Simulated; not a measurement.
# H_F in LiF (Fm-3m), charge 0, part 2 of 2

Wanted: the geometry of H_F at charge 0 in LiF (Fm-3m), and the states that it brings. We take a cell of 54 host atoms with 1 F taken out and 1 H put in.

Plane-wave PAW DFT, PBEsol; relaxation and single points of a defect supercell.

So far: Starting point; Relaxation, PBEsol.

### 3. Single point on the relaxed structure

Level of this step: plane-wave PAW DFT, PBEsol; single point of a neutral defect supercell on the structure relaxed with PBEsol; PAW set soft_1.

Defect states can disperse in a cell of this size, so the energy is taken again at a 2×2×2 shifted mesh, on the relaxed structure. This run also reports how far each state near the gap is spread.

The sampling is now a 2×2×2 shifted mesh.

Input file q0.point/input.yaml:

```yaml
crystal:
  checkpoint: "../q0.relax.run"
  host: checkpoint
basis:
  ecutwfc: 420
  xc_grid: 2
hamiltonian:
  xc: pbesol
  pseudopotentials: { kind: paw, paw: { folder: soft_1 }, xc_functional: pbe }
kpoints:
  mp_grid: { grid: [2, 2, 2], shift: [0.5, 0.5, 0.5] }
scf:
  occupations: { method: fermi_dirac, width: 0.01 }
  max_iter: 100
output:
  forces: true
  eigenvalues: true
  charged_corrections:
    epsilon: 2.09
    static_epsilon: 9.46
    defect_position: [0.5, 0.5, 0.5]
  eigenstates: { localisation: true }
  populations: true
  band_densities: [{ bands: [v1, v1] }, { bands: [c1, c1] }]
  write_density: true
  write_potential: true
  volumetric_format: npy
  elf: true
checkpoint:
  read: "../q0.relax.run"
  write: "../q0.point.run"
  compress: false
  write_wavefunctions: false
  write_every: 100000
```

Started as:

```
dft run input.yaml --threads 4 --pin off --max-ram 7536MiB --backend cpu --events-out ev --progress --plain --runs-dir out
```

Numbers of over 12 decimals in the logs are rounded to 6 here.

The log of the run:

```text
[...]
crystal.checkpoint: the structure is that of <dir>, a `relax` run, at its step 4: its result, under pbesol at a charge of 0 e; 54 atoms read, 0 with a starting moment; crystal.structure_sha256 for this input is
[...]
Crystal: 54 atoms, lattice volume = 434.138 Å³
Basis set: ecut = 420 eV, 8441 PW (Γ), exchange–correlation on 120×120×120 points (8 copies of the dense FFT grid, shifted against one another)
Bands: 186, of which v1, the nominal top of the filled ones, is band 132 counted from 1 (131 counted from 0)
Symmetry: 1 space group operations
[...]
k-points: 4 of 8 (time reversal used)
[...]
SCF iter   6: F=-26389.964239 eV  HF=-26389.964239 eV  |F-HF|=1.48e-8  |Δ(HF+E_count)|=   1.51e-7  Δρ=2.37e-6  dr2=2.26e-8  ethr=3.79e-11  ⟨swp⟩=19.0  Hψ=5600  notcnv=0
SCF 1 converged in 6 iterations: F = -26389.964239 eV  dr2 = 2.26e-8
[...]
SCF converged after 6 iterations
Free energy (F): -26389.964239 eV
[...]
Internal energy: -26389.964239 eV  (E = F + TS)
E sigma→0 (E₀):  -26389.964239 eV
Fermi energy:    6.656074 eV
[...]
--- Forces (eV/Å), atoms counted from 1 ---
  atom   1  Li     0.00096857     0.00192739    -0.00222196
  atom   2  F      0.00366153     0.00042661    -0.00064585
  [... 7 atoms left out ...]
  atom  10  F      0.00438626     0.00928880     0.00434878
  [... 1 atom left out ...]
  atom  12  F     -0.00312407    -0.00133341     0.00737899
  [... 3 atoms left out ...]
  atom  16  F     -0.00928686     0.00533211    -0.00352639
  [... 11 atoms left out ...]
  atom  28  H     -0.00302013     0.00147610     0.00083798
  atom  29  Li    -0.00082228    -0.00289545     0.00884071
  [... 3 atoms left out ...]
  atom  33  Li     0.00104742     0.00863220     0.00632689
  [... 1 atom left out ...]
  atom  35  Li    -0.00842093    -0.00151563     0.00223480
  [... 9 atoms left out ...]
  atom  45  Li     0.00536758     0.00288315    -0.00320242
  [... 1 atom left out ...]
  atom  47  Li    -0.00333333    -0.00248833    -0.00011028
  [... 3 atoms left out ...]
  atom  51  Li    -0.00268449    -0.00057774    -0.00250247
  [... 3 atoms left out ...]
  max |Σ_I F_I| component: 7.97e-6 eV/Å
--- Band table (eV) ---
[...]
[... further k-points left out ...]
--- Löwdin populations: 54 sites ---
  site symbol       q [e]
     0     Li      2.2211
     1      F      7.7196
  [... 7 atoms left out ...]
     9      F      7.7213
  [... 1 atom left out ...]
    11      F      7.7213
  [... 3 atoms left out ...]
    15      F      7.7213
  [... 11 atoms left out ...]
    27      H      1.5672
    28     Li      2.2447
  [... 3 atoms left out ...]
    32     Li      2.2447
  [... 1 atom left out ...]
    34     Li      2.2447
  [... 9 atoms left out ...]
    44     Li      2.2447
  [... 1 atom left out ...]
    46     Li      2.2448
  [... 3 atoms left out ...]
    50     Li      2.2448
  [... 3 atoms left out ...]
  spilling = 0.006031 (of n_electrons = 264.000000)
--- Band densities, each state counted as filled ---
  window                                       electrons  max residual (eV)  cut levels
  bands: [v1, v1]                               2.000000             3.4e-9           0
  bands: [c1, c1]                               2.000000             5.8e-5           0
```

Elapsed: 27 s, on 4 threads of Arm Neoverse V1, shared host; peak memory 1.7 GiB.

Under PBEsol at a 2×2×2 shifted mesh the largest force component on this structure is 0.01 eV/Å.

From eigenstates.tsv, first k-point; energies on the run's zero. The participation number counts the atoms that a state is spread over, of 54; bands count from 0.

| spin | band | energy (eV) | occupation | participation | largest share on | share |
| --- | --- | --- | --- | --- | --- | --- |
| both | 126 | 0.678 | 2.00 | 25.0 | F24 | 0.05 |
| both | 127 | 0.708 | 2.00 | 24.1 | F2 | 0.06 |
| both | 128 | 0.708 | 2.00 | 24.1 | F2 | 0.06 |
| both | 129 | 0.803 | 2.00 | 25.2 | F42 | 0.05 |
| both | 130 | 0.804 | 2.00 | 25.2 | F50 | 0.05 |
| both | 131 | 2.995 | 2.00 | 2.3 | H28 | 0.65 |
| both | 132 | 10.227 | 0.00 | 52.1 | Li1 | 0.03 |
| both | 133 | 10.955 | 0.00 | 40.5 | H28 | 0.07 |
| both | 134 | 11.236 | 0.00 | 26.2 | H28 | 0.11 |
| both | 135 | 11.239 | 0.00 | 26.3 | H28 | 0.11 |
| both | 136 | 11.562 | 0.00 | 49.3 | F2 | 0.03 |

Under PBEsol at the first k-point of a 2×2×2 shifted mesh, the highest filled state is spread over 2 of 54 atoms, and the lowest empty one, 7.23 eV above it, is spread over 52 of 54 atoms.

Valence electrons by atom (Löwdin), nearest atoms first, with the excess over far atoms of the same element, which can also hold differences between inequivalent host sites (the log counts sites from 0):

| atom | distance from the centre (Å) | electrons | excess |
| --- | --- | --- | --- |
| H28 | 0.01 | 1.567 | - |
| Li29 | 2.01 | 2.245 | 0.024 |
| Li35 | 2.01 | 2.245 | 0.024 |
| Li33 | 2.01 | 2.245 | 0.024 |
| Li47 | 2.01 | 2.245 | 0.024 |
| Li51 | 2.02 | 2.245 | 0.024 |
| Li45 | 2.02 | 2.245 | 0.024 |
| F12 | 2.83 | 7.721 | 0.002 |

Smooth density of the highest filled band in the ac plane at fractional y = 0.500, through the centre, with atoms of F and H within 0.45 Å of it.

Values in units of 1e-1 Å⁻³, 13 rows by 16 columns, each cell a mean:
```
0.0 0.1 0.0 0.0 0.0 0.0 0.0 0.1 0.0 0.0 0.0 0.0 0.0 0.0 0.0 0.0
0.0 0.1 0.4 0.1 0.0 0.0 0.0 0.2 0.3 0.0 0.0 0.0 0.0 0.0 0.0 0.0
0.0 0.0 0.1 0.6 0.1 0.0 0.0 0.2 0.5 0.0 0.0 0.0 0.0 0.0 0.0 0.0
0.0 0.0 0.0 0.0 0.0 0.1 0.1 0.1 0.1 0.0 0.0 0.0 0.0 0.0 0.0 0.0
0.0 0.0 0.0 0.0 0.1 0.3 0.7 0.8 0.4 0.1 0.0 0.0 0.0 0.0 0.0 0.0
0.0 0.1 0.1 0.1 0.1 0.4 1.8 4.4 3.3 0.9 0.2 0.0 0.1 0.1 0.1 0.0
0.0 0.1 0.4 0.5 0.1 0.2 1.2 6.1 9.9 2.9 0.6 0.1 0.3 0.5 0.3 0.0
0.0 0.0 0.0 0.0 0.0 0.0 0.3 1.2 2.7 2.2 0.8 0.2 0.0 0.0 0.0 0.0
0.0 0.0 0.0 0.0 0.0 0.0 0.0 0.1 0.4 0.5 0.3 0.1 0.0 0.0 0.0 0.0
0.0 0.0 0.0 0.0 0.0 0.0 0.0 0.1 0.1 0.1 0.1 0.0 0.1 0.1 0.0 0.0
0.0 0.0 0.0 0.0 0.0 0.0 0.0 0.2 0.5 0.0 0.0 0.0 0.3 0.5 0.1 0.0
0.0 0.0 0.0 0.0 0.0 0.0 0.0 0.1 0.3 0.0 0.0 0.0 0.0 0.1 0.3 0.0
0.0 0.0 0.0 0.0 0.0 0.0 0.0 0.0 0.0 0.0 0.0 0.0 0.0 0.0 0.0 0.0
```
Columns run along a (8.5 Å), rows up along c (8.5 Å). Atoms in or near the plane, at fractional coordinates: F at (0.17, 0.17), F at (0.17, 0.50), F at (0.17, 0.83), F at (0.50, 0.17), H at (0.50, 0.50), F at (0.50, 0.83), F at (0.83, 0.17), F at (0.83, 0.50), F at (0.83, 0.83).

Smooth density of the lowest empty band in the ac plane at fractional y = 0.500, through the centre, with atoms of F and H within 0.45 Å of it.

Values in units of 1e-2 Å⁻³, 13 rows by 16 columns, each cell a mean:
```
0.7 0.3 0.3 0.5 0.6 0.4 0.2 0.2 0.3 0.5 0.5 0.3 0.2 0.3 0.6 0.9
0.5 0.3 2.5 1.1 0.4 0.5 0.2 1.9 1.5 0.3 0.4 0.2 0.6 2.2 0.5 0.6
0.6 0.3 2.1 2.3 0.2 0.7 0.5 0.8 1.6 0.3 0.3 0.4 0.3 1.8 1.0 0.2
0.5 0.6 0.4 0.3 0.5 1.1 1.1 0.6 0.2 0.1 0.2 0.4 0.4 0.2 0.1 0.2
0.4 0.3 0.4 0.7 1.1 1.5 1.5 1.0 0.5 0.3 0.3 0.2 0.2 0.3 0.4 0.5
0.3 0.2 1.3 0.4 0.7 1.2 1.2 0.9 0.5 0.3 0.3 0.1 0.2 0.7 0.3 0.5
0.4 0.3 2.6 1.4 0.2 0.5 0.6 0.6 0.7 0.7 0.7 0.4 0.4 3.2 1.1 0.2
0.5 0.4 0.3 0.3 0.1 0.2 0.3 0.4 0.7 1.2 1.4 1.1 0.6 0.4 0.3 0.2
0.4 0.4 0.4 0.4 0.3 0.3 0.2 0.3 0.7 1.3 1.5 1.2 0.8 0.5 0.4 0.4
0.3 0.1 0.2 0.3 0.4 0.3 0.1 0.1 0.3 0.8 1.1 0.6 0.2 0.3 0.4 0.6
0.5 0.3 2.8 1.2 0.2 0.4 0.2 1.4 2.6 0.3 0.6 0.4 1.1 4.3 0.9 0.4
0.7 0.4 0.7 1.0 0.1 0.4 0.4 0.4 1.3 0.3 0.3 0.5 0.3 1.2 0.6 0.3
0.9 0.8 0.6 0.3 0.3 0.4 0.5 0.4 0.3 0.2 0.4 0.5 0.5 0.5 0.5 0.7
```
Columns run along a (8.5 Å), rows up along c (8.5 Å). Atoms in or near the plane, at fractional coordinates: F at (0.17, 0.17), F at (0.17, 0.50), F at (0.17, 0.83), F at (0.50, 0.17), H at (0.50, 0.50), F at (0.50, 0.83), F at (0.83, 0.17), F at (0.83, 0.50), F at (0.83, 0.83).

Electrostatic potential energy in the ac plane at fractional y = 0.500, through the centre, with atoms of F and H within 0.45 Å of it. With pseudopotentials it is smooth inside the atoms' cores, unlike the true potential.

Ten even steps from '0' (-40 eV) to '9' (8 eV), each cell a mean:
```
999999999999999999999999
998789999977899999878999
994127999941379999413799
995003899950028999500389
998201799982017999820169
999854899998548999985479
999999999999999999999999
999999999999999999999999
999999999999999999999999
998789999999999999878999
994127999997899999412799
995003899994379999500389
998301799997479999820169
999844799999999999984479
999999999999999999999999
999999999999999999999999
999999999999999999999999
998789999987899999878999
994127999941379999413799
995002899950028999500289
998301699983017999820169
999854799998547999985479
999999999999999999999999
999999999999999999999999
```
Columns run along a (8.5 Å; values clipped at the 3rd and 97th percentile), rows up along c (8.5 Å). Atoms in or near the plane, at fractional coordinates: F at (0.17, 0.17), F at (0.17, 0.50), F at (0.17, 0.83), F at (0.50, 0.17), H at (0.50, 0.50), F at (0.50, 0.83), F at (0.83, 0.17), F at (0.83, 0.50), F at (0.83, 0.83).

### 4. A variation

The first relaxation is repeated from another random start, with a change in its input.

Input file q0.try0/input.yaml:

```yaml
crystal:
  lattice:
    - [0.0, 2.00329385, 2.00329385]
    - [2.00329385, 0.0, 2.00329385]
    - [2.00329385, 2.00329385, 0.0]
  atoms:
    - { symbol: Li, position: [0.0, 0.0, 0.0] }
    - { symbol: F, position: [0.5, 0.5, 0.5] }
  supercell: [3, 3, 3]
  defects: [{ substitution: { at: 27, symbol: H } }]
basis:
  ecutwfc: 420
  xc_grid: 2
hamiltonian:
  xc: pbesol
  pseudopotentials: { kind: paw, paw: { folder: soft_1 }, xc_functional: pbe }
kpoints:
  mp_grid: { grid: [1, 1, 1], shift: [0.25, 0.25, 0.25] }
scf:
  occupations: { method: fermi_dirac, width: 0.05 }
  max_iter: 100
output:
  forces: true
  charged_corrections:
    epsilon: 2.09
    static_epsilon: 9.46
    defect_position: [0.5, 0.5, 0.5]
relax:
  f_tol: 0.02
  max_steps: 40
  random_displacement: { amplitude: 0.05, seed: 3758 }
```

The log of the run:

```text
[...]
Crystal: 54 atoms, lattice volume = 434.138 Å³
Basis set: ecut = 420 eV, 8441 PW (Γ), exchange–correlation on 120×120×120 points (8 copies of the dense FFT grid, shifted against one another)
Bands: 186, of which v1, the nominal top of the filled ones, is band 132 counted from 1 (131 counted from 0)
Symmetry: 1 space group operations
k-points: 1
[...]
SCF iter   1: F=—  HF=-26389.273300 eV  |F-HF|=—  |Δ(HF+E_count)|=         —  Δρ=6.89e-2  dr2=1.44e1  ethr=3.10e-3  ⟨swp⟩=5.0  Hψ=683  notcnv=0  defer=28
[...]
SCF iter   8: F=-26389.450433 eV  HF=-26389.450434 eV  |F-HF|=2.37e-7  |Δ(HF+E_count)|=   5.28e-6  Δρ=1.54e-5  dr2=8.80e-7  ethr=3.79e-9  ⟨swp⟩=3.0  Hψ=454  notcnv=0
SCF 1 converged in 8 iterations: F = -26389.450433 eV  dr2 = 8.80e-7
[...]
relax step   1: F+E_penalty+E_count = -26389.45043342 eV  Δ(F+E_penalty+E_count) = +0.000e0 eV  max|allowed force component| = 4.101e-1 eV/Å  Δτ_max = 0.0000 Å  (8 SCF iters, dr2 threshold 1.00e-5 eV, accepted)
[...]
relax step   2: F+E_penalty+E_count = -26389.61679826 eV  Δ(F+E_penalty+E_count) = -1.664e-1 eV  max|allowed force component| = 1.975e-1 eV/Å  Δτ_max = 0.0847 Å  (5 SCF iters, dr2 threshold 1.05e-5 eV, accepted)
[...]
relax step   4: F+E_penalty+E_count = -26389.75384387 eV  Δ(F+E_penalty+E_count) = -8.139e-7 eV  max|allowed force component| = 8.825e-3 eV/Å  Δτ_max = 0.0000 Å  (3 SCF iters, accepted)
NSCF: frozen V_eff on 1 k-points
[...]
SCF converged after 3 iterations
Free energy (F): -26389.753844 eV
[...]
[... 1 atom left out ...]
  atom  26  F     -0.00882279    -0.00265053    -0.00441349
  [... 1 atom left out ...]
  atom  28  H     -0.00110186    -0.00083225     0.00444574
  atom  29  Li    -0.00456993     0.00124755     0.00102589
  [... 3 atoms left out ...]
  atom  33  Li    -0.00121365    -0.00305514    -0.00106750
  [... 1 atom left out ...]
  atom  35  Li    -0.00026760    -0.00093306     0.00235169
  [... 9 atoms left out ...]
  atom  45  Li     0.00036499     0.00021923    -0.00443638
  [... 1 atom left out ...]
  atom  47  Li     0.00515177     0.00240682    -0.00492168
  [... 3 atoms left out ...]
  atom  51  Li     0.00233625     0.00105356     0.00571840
  [... 3 atoms left out ...]
  max |Σ_I F_I| component: 1.11e-4 eV/Å
--- Band table (eV) ---
[...]
--- Relaxed structure (4 steps of the walk, 4 accepted, 0 SCFs on fresh bases) ---
  F+E_penalty+E_count = -26389.75384387 eV   max|allowed force component| = 8.825e-3 eV/Å
  atoms:
    - { symbol: Li, position: [9.491234702376186e-5, 0.000197, -0.000296] }
    - { symbol: F, position: [0.166792, 0.166741, 0.166594] }
    [... 7 atoms left out ...]
    - { symbol: F, position: [0.166589, 0.499913, 0.500156] }
    [... 13 atoms left out ...]
    - { symbol: F, position: [0.500077, 0.166417, 0.833476] }
    [... 1 atom left out ...]
    - { symbol: F, position: [0.499978, 0.500184, 0.166715] }
    [... 1 atom left out ...]
    - { symbol: H, position: [0.499998, 0.499851, 0.500309] }
    - { symbol: Li, position: [0.332475, 0.332556, 0.667502] }
    [... 3 atoms left out ...]
    - { symbol: Li, position: [0.332629, 0.667215, 0.332725] }
    [... 1 atom left out ...]
    - { symbol: Li, position: [0.332771, 0.667374, 0.667698] }
    [... 9 atoms left out ...]
    - { symbol: Li, position: [0.667534, 0.332627, 0.332306] }
    [... 1 atom left out ...]
    - { symbol: Li, position: [0.667897, 0.332580, 0.667278] }
    [... 3 atoms left out ...]
    - { symbol: Li, position: [0.667591, 0.667252, 0.332736] }
    [... 3 atoms left out ...]
[key lines of the parts left out:]
Fermi energy:    6.613175 eV
```

The job ended after 14 s (4 threads; peak memory 0.76 GiB; 50 s of CPU time).

What was changed: wide smearing. The energy stays within 0.1 meV, so this change doesn't matter here.

From the caveats of place-levels on the PBEsol run of this state at a 2×2×2 shifted mesh, each cut to its opening words:

- charge 0: its alignment with the host at atomic sites is doubtful: the cell is too small to show whether the defect's potential has decayed: take a larger one

### 5. What came out

```
charge                                                                 : 0
total moment                                                           : none, the run has no spin polarisation
energy gained in the first finished relaxation of this state as set up : 0.29 eV, from the randomly displaced start
largest displacement from the ideal sites                              : 0.01 Å
neighbours of H28                                                      : Li 2.01, Li 2.01, Li 2.01, Li 2.01, Li 2.01, Li 2.01 Å
move of H28 off its site                                               : 0.00 Å
highest filled state at the first k-point                              : spread over 2 of 54 atoms
lowest empty state at the first k-point                                : 7.23 eV above it, spread over 52 of 54 atoms
```

In words: At charge 0 the cell relaxes by 0.29 eV from its start (a figure that depends in part on that start) in its first finished relaxation; after the last one (PBEsol) atoms stand up to 0.01 Å from the ideal sites; at the first k-point the highest filled state is spread over 2 of 54 atoms and the lowest empty one lies 7.23 eV above it. place-levels (PBEsol) holds charge 0 at 0 μB, and puts (+1/0) at 1.90 eV and (0/−1) at 9.14 eV (with band filling) above the valence top, with a gap of 9.06 eV. The energy fell by 0.291 eV from the randomly displaced start; against the sites as typed, Li35 ends farthest off, by 0.01 Å, once the mean shift is taken out. Limits: the images are only 8.5 Å apart; PBEsol makes the gap too small and tends to spread out bound carriers.

[Logs are printed without paths, hosts, clocks, repeated set-up lines and the standing remarks that a program may print on its own settings, such as how far it seeks lower states.]

[Hosts, paths, dates, database ids (printed as entryN), source tags and the programs' standing remarks are cut or masked in the printed files.]

[A defect's name tells the site on which it was built; relaxed atoms can leave that site.]

[For some hosts the program warned that the k-mesh of the response run may be too coarse for force constants and the static dielectric constant; such warnings are not shown here.]
